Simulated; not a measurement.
# Calculated records

```xyz
5
Lattice="4.281 0.000 0.000 0.000 4.281 0.000 0.000 0.000 4.281" Properties=species:S:1:pos:R:3 pbc="T T T" subject="Pt3PbC (Pm-3m): phonons and vibrational spectra" method="DFT PBEsol, scalar-relativistic, plane waves, PAW; PAW set soft_1" program="unnamed code" settings_of_one_run="cutoff 420 eV, 8×8×8 k-mesh, 4×4×4 q-mesh, Methfessel-Paxton occupations, smearing width 0.2 eV, PAW set soft 1" cost="4 runs, 22 min in all on 4 threads of Arm Neoverse V2, shared host (the runs of this entry)" notes="The program’s warnings: eigensolver not converged and vibrations at or below zero. With no gap, or one that is small against the smearing, the frequencies hang on the k mesh and the smearing, most of all near Kohn anomalies. Spin-orbit coupling is left out, which can matter for the heavy elements here. The PAW files were made for PBE and serve the other functionals too. A phonon run warned that its eigensolver left some bands unconverged in a pass. These are harmonic frequencies at zero temperature: anharmonic shifts, linewidths and thermal expansion are left out." space_group_after_relaxation_within_0p01_a="Pm-3m" volume_per_atom="15.7 Å³" electronic_character="no gap on this mesh" highest_optical_mode_at_the_zone_centre_no_lo_to_term="225 cm⁻¹" lowest_optical_zone_centre_mode="-122 cm⁻¹" lowest_mode_on_the_q_mesh_acoustic_modes_at_gamma_apart="-126 cm⁻¹" highest_frequency_on_the_path_or_at_a_solved_wavevector="540 cm⁻¹" imaginary_modes_on_the_4x4x4_q_mesh="yes"
Pt    0.000    2.141    2.141
Pt    2.141    2.141    0.000
Pt    2.141    0.000    2.141
Pb    0.000    0.000    0.000
C     2.141    2.141    2.141
```

[Logs are printed without paths, hosts, clocks, repeated set-up lines and the standing remarks that a program may print on its own settings, such as how far it seeks lower states.]

[Hosts, paths, dates, database ids (printed as entryN), source tags and the programs' standing remarks are cut or masked in the printed files.]
